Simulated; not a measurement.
**What do other settings change for amorphous Si0.9Ge0.1 (122 atoms)?**

Density of this cell: 2.61 g/cm³. The cell holds 122 atoms: 110 Si and 12 Ge. Cell: a = 13.617 Å, b = 13.617 Å, c = 13.617 Å, α = 90.0°, β = 90.0°, γ = 90.0°. 122 atoms (110 Si, 12 Ge) placed at random at 2.6 g/cm³, melted at 3500 K for 10 ps at fixed volume with the Tersoff potential (Tersoff, Phys. Rev. B 39, 5566 (1989)). Quenched from 3100 K to 500 K at 200 K/ps and fixed volume, annealed at 1200 K for 50 ps, held 5 ps.

Geometry: as built.

Reference run: Kohn-Sham DFT, PBE, PAW (set soft_2), plane waves, cutoff 420 eV, Γ point, fermi-dirac smearing of 0.05 eV.

- r.m.s. force component: 0.533 eV/Å
- pressure: -0.7824 GPa
- spacing of highest filled and lowest empty level: 0.0284 eV
- SCF cycles: 11
- time: 31 s on 8 threads of Arm Neoverse V1, shared host

Variants, in no order:
A. functional r2SCAN (500 eV)
B. functional PBEsol
C. functional LDA

In doubt: the hybrid run may have settled on a false gap or state (in some of the runs), so the values of those runs are not to be relied on.

Q: Order the variants from the smallest to the largest r.m.s. change of the forces.

B, C, A.

```
                      variant  Δ force, r.m.s. (meV/Å)  share of r.m.s. force (%)
         B. functional PBEsol                     24.7                       4.64
            C. functional LDA                     45.8                       8.59
A. functional r2SCAN (500 eV)                     76.6                       14.4
```

[Logs are printed without paths, hosts, clocks, repeated set-up lines and the standing remarks that a program may print on its own settings, such as how far it seeks lower states.]

[Hosts, paths, dates, database ids (printed as entryN), source tags and the programs' standing remarks are cut or masked in the printed files.]
